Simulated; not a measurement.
# Zero-point energy, heat capacity and entropy of GaP at 150 K from a 2×2×2 phonon mesh

## What is wanted

A phase-stability or thermal-budget estimate for gallium phosphide needs the vibrational energy, heat capacity and entropy of the lattice. The cheapest phonon calculation gives frequencies only at the zone centre Γ and at the zone-boundary points L and X, the wavevectors that fit into a supercell of 16 atoms. The question is whether these three kinds of point are enough at 150 K.

## From one oscillator to the crystal

In the harmonic approximation each phonon mode is an independent oscillator with levels ħω(m + ½). With x = ħω/(k_BT), the geometric series over m gives the partition function

z = e^(−x/2)/(1 − e^(−x))

and the free energy F = −k_BT ln z becomes

F = ħω/2 + k_BT ln(1 − e^(−x)).

The first term is the zero-point energy. Since dx/dT = −x/T at fixed volume, S = −∂F/∂T gives

S = k_B[x/(eˣ − 1) − ln(1 − e^(−x))].

The energy is U = F + TS = ħω/2 + ħω/(eˣ − 1), and its temperature derivative is

C_V = k_B x²eˣ/(eˣ − 1)².

A crystal property per cell is the sum over branches j of the Brillouin-zone average of such a function f. The second approximation replaces that average by a mesh:

⟨f⟩ = Σ_j (1/Ω) ∫ f(ω_j(q)) d³q ≈ (1/8) Σ_q w_q Σ_j f(ω_j(q)),

where Ω is the volume of the zone and w_q the number of equivalent points. The components of q are 0 or ½, which makes eight points: one Γ, four L and three X. All eight waves repeat after two primitive cells in each direction, so they are the Γ modes of the eight-cell supercell, 48 in number. Division by n gives values per atom.

| quantity | symbol | value | unit | origin |
| --- | --- | --- | --- | --- |
| temperature | T | 150 | K | chosen condition |
| atoms in the cell | n | 2 | – | from the cell |

Constants: 0.12398 meV per cm⁻¹; R = 8.3145 J/(mol K).

## Frequencies and mode sums

The frequencies come from a density-functional calculation with the PBE functional.

The runs behind the computed values (settings):

| task | program | k mesh | q mesh or supercell | cutoff | occupations | volume an atom (Å³) | gap on the mesh (eV) |
| --- | --- | --- | --- | --- | --- | --- | --- |
| phonons by linear response | unnamed code | 12×12×12 | 6×6×6 | 420 eV | fixed | 20.866 | 1.58 |

Computed frequencies (cm⁻¹) at the irreducible points of the 2×2×2 mesh; q in units of the reciprocal lattice vectors; no macroscopic field at q = 0, where the three acoustic modes are set to zero (computed: unnamed code, DFT PBE, scalar-relativistic, plane waves, PAW):

| q | points in the star | mode 1 | mode 2 | mode 3 | mode 4 | mode 5 | mode 6 |
| --- | --- | --- | --- | --- | --- | --- | --- |
| (0, 0, 0) | 1 | 0 | 0 | 0 | 344.6 | 344.6 | 344.6 |
| (0, 0, 0.5) | 4 | 80.19 | 80.19 | 224.3 | 341.7 | 341.7 | 351.6 |
| (0, 0.5, 0.5) | 3 | 101.7 | 101.7 | 241.1 | 341.2 | 341.2 | 348.6 |

For a wavenumber ν̃, x = 1.4388 ν̃/T, with ν̃ in cm⁻¹ and T in K. Putting each non-zero frequency into the expressions above and adding over the modes at one point gives the next table. Redone from the rounded frequencies, a sum can differ by one in its last figure.

Sums over the modes of non-zero frequency at each point, with x = 1.4388 ν̃/T (arithmetic):

| points in the star | Σ ν̃ (cm⁻¹) | Σ C/k_B | Σ S/k_B |
| --- | --- | --- | --- |
| 1 | 1034 | 1.296 | 0.4899 |
| 4 | 1420 | 3.887 | 3.469 |
| 3 | 1475 | 3.802 | 2.979 |

## The working

**Zero-point energy.** Each mode adds hcν̃/2, and the three modes of zero frequency add nothing:

Z = ½ hc Σ_q w_q Σ_j ν̃ / (8n)

Z = 0.5 × 0.12398 meV cm × (1 × 1034 + 4 × 1420 + 3 × 1475) cm⁻¹ / (8 × 2) = 43.16 meV per atom

**Heat capacity.** For a mole of atoms k_B becomes R. With the zero-frequency modes dropped,

C′ = 8.3145 × (1 × 1.296 + 4 × 3.887 + 3 × 3.802)/(8 × 2) = 14.68 J/(mol K).

This sum has lost 3 of its 48 modes and would stay a sixteenth below the classical limit 3R at high temperature. The lost modes stand for the acoustic waves in the eighth of the zone around Γ. As x → 0 each contributes k_B, so

C_V = 14.68 + 3 × 8.3145/(8 × 2) = 16.24 J/(mol K).

**Entropy.** For small x the entropy of a mode tends to k_B(1 − ln x), which diverges at x = 0. The three modes have to be left out, and the remaining 45 are scaled up to 48:

S = 8.3145 × (1 × 0.4899 + 4 × 3.469 + 3 × 2.979)/(8 × 2) × 48/45 = 12.92 J/(mol K)

## The answer and its doubt

| quantity | estimate | reference | unit | estimate less reference |
| --- | --- | --- | --- | --- |
| zero-point energy, against the sum over a dense mesh interpolated from the 6×6×6 mesh | 43.16 | 44.39 (a) | meV | −1.2 (−2.8 %) |
| heat capacity without the zero-frequency modes, against the sum over a dense mesh interpolated from the 6×6×6 mesh | 14.68 | 16.18 (a) | J/(mol K) | −1.5 (−9.3 %) |
| heat capacity with them, against the sum over a dense mesh interpolated from the 6×6×6 mesh | 16.24 | 16.18 (a) | J/(mol K) | +0.060 (+0.4 %) |
| entropy, against the sum over a dense mesh interpolated from the 6×6×6 mesh | 12.92 | 13.35 (a) | J/(mol K) | −0.43 (−3.2 %) |

(a) Full calculation: unnamed code, DFT PBE, scalar-relativistic, plane waves, PAW.

The reference is a computed harmonic result too, interpolated from a 6×6×6 mesh at the same level of theory. The comparison therefore tests the sampling and leaves the functional untested.

The main suspect is the region around Γ. Its size can be argued from the boundary frequencies. Transverse acoustic branches in tetrahedral semiconductors flatten early, so their average over this region may be put at two thirds of the boundary value, roughly 60 cm⁻¹; for the longitudinal branch half the boundary value, roughly 120 cm⁻¹, is reasonable. The full calculation supports these sizes: a third of the way from Γ to L and X it has roughly 50 to 70 cm⁻¹ for the transverse branches and roughly 110 cm⁻¹ for the longitudinal one.

- **Zero-point energy.** The mesh counts these three modes as zero. Their rough total of 240 cm⁻¹ is about 2 % of the weighted frequency sum, most of the 2.8 % shortfall. The missing macroscopic field at Γ matters less: in GaP it raises one optical mode by roughly a tenth, worth about 0.3 %.

- **Heat capacity.** Writing the mode function as (x/2)²/sinh²(x/2) and expanding gives 1 − x²/12. The classical count is then too high by about half a per cent of the total, close to the excess found. The agreement has a physical reason: at 150 K soft modes are almost classical, whatever their exact frequency.

- **Entropy.** The scaling gives the three omitted modes about 1.6 k_B together, whereas 1 − ln x at the rough frequencies gives about 4 k_B. That alone would leave the total some 10 % low. The actual miss is 3.2 %, so the L and X points taken together must overstate the entropy of the rest of the zone. The full calculation shows that this comes mainly from L, where the transverse frequencies are unusually low for the zone boundary. The fair agreement rests on cancelling errors.

For GaP at 150 K the small mesh is thus good enough for the heat capacity, provided the acoustic modes at Γ are counted as classical, and for a zero-point energy within 3 %. The entropy comes out about as close as the zero-point energy, but that closeness shouldn't be relied on at other temperatures or for other compounds. On cooling, the heat capacity fails as well: the classical term stays at about 1.6 J/(mol K), while the true lattice value falls to zero as T³.

## What would do better

A finer mesh is the first remedy. A shifted mesh is better still, because it avoids both q = 0 and the extremes of the branches. To test the functional, calorimetry from low temperature up to 150 K would give the heat capacity and entropy, and neutron scattering the frequencies.

## Which input limits the accuracy

The limiting input is the number of mesh points N along each direction. The region represented by Γ has a share 1/N³ of the zone, and its acoustic frequencies scale as 1/N where dispersion is linear. The acoustic part of the zero-point error therefore falls as 1/N⁴, and that of the classical heat capacity, which goes as x², as 1/N⁵. Doubling N cuts them by factors of about 16 and 32.

Once the mesh has converged, the frequencies themselves set the limit. The zero-point energy is proportional to them. The entropy depends only on ω/T, so raising all frequencies by a small fraction acts like lowering T by that fraction, and S changes by −C_V times the fraction. Frequencies one per cent higher raise Z by one per cent and lower S by about 0.16 J/(mol K), a little over one per cent.

Wall times in the study that this comes from, which may hold more runs than are used here (PBE, GaP, 2 atoms, cutoff 420 eV), all on 4 threads of Intel Xeon Platinum 8488C (Sapphire Rapids), shared host:

| run | k-mesh | q-mesh | runs | wall time |
| --- | --- | --- | --- | --- |
| cell relaxation | 8×8×8 | – | 2 | 2.5 to 3.7 s each |
| DFPT phonons | 12×12×12 | 6×6×6 | 1 | 6.8 min |

[Starting structures of one or more of these runs were taken from the Crystallography Open Database.]
